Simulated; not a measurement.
Entries from a set of simulations; values are calculated unless marked as measured.

```
! title: Which settings matter for the resistivity of Lu (P6_3/mmc)
! method: DFT PBE, scalar-relativistic, plane waves, PAW
! program: unnamed code
! settings of one run: cutoff 420 eV, 12×12×6 k-mesh, Methfessel-Paxton occupations, smearing width 0.2 eV, 12×12×8 scattering mesh, 3×3×2 q-mesh
! cost: 17 runs, 46 min in all on 4 threads of Arm Neoverse V2, shared host (the runs of this entry)
! notes: The program’s warnings: eigensolver not converged. The resistivity is not converged: the component that moves most changes by 37 % between the two finest meshes at 300 K. At 800 K the mean free path from ρℓ/ρ falls to about 0.80 nm in the direction where it is shortest, a few atomic spacings, where real metals begin to saturate below the Boltzmann values. In the run quoted no mode is imaginary at the wavevectors of the 3×3×2 mesh; another run of the session found or stopped at an imaginary mode. Only scattering by harmonic phonons counts; impurities, grain boundaries and thermal expansion are left out.
! run: PBE, q 3×3×2, k 12×12×6, scattering 12×12×8 (k mesh 12×12×6)
! coupling constant λ: 0.531
! log mean phonon energy ħω_log: 8.8 meV
! states at the Fermi level: 1.67 states/eV/spin/cell
! resistivity at 300 K: 59.2, 59.2, 26.4 μΩ cm (xx, yy, zz)
! Drude plasma energy: 3.41, 3.41, 5.17 eV (xx, yy, zz)
! resistivity times mean free path: 14.7, 14.7, 6.15 × 10⁻¹⁶ Ω m² (xx, yy, zz)
! change between its two finest scattering meshes: λ 7 %, resistivity at 300 K 37 %
! time of that run: 6.5 min
CELL_PARAMETERS angstrom
3.50476 0.00000 0.00000
-1.75238 3.03521 0.00000
0.00000 0.00000 5.46303
ATOMIC_POSITIONS crystal
Lu 0.33333 0.66667 0.25000
Lu 0.66667 0.33333 0.75000
```

[Logs are printed without paths, hosts, clocks, repeated set-up lines and the standing remarks that a program may print on its own settings, such as how far it seeks lower states.]

[Hosts, paths, dates, database ids (printed as entryN), source tags and the programs' standing remarks are cut or masked in the printed files.]
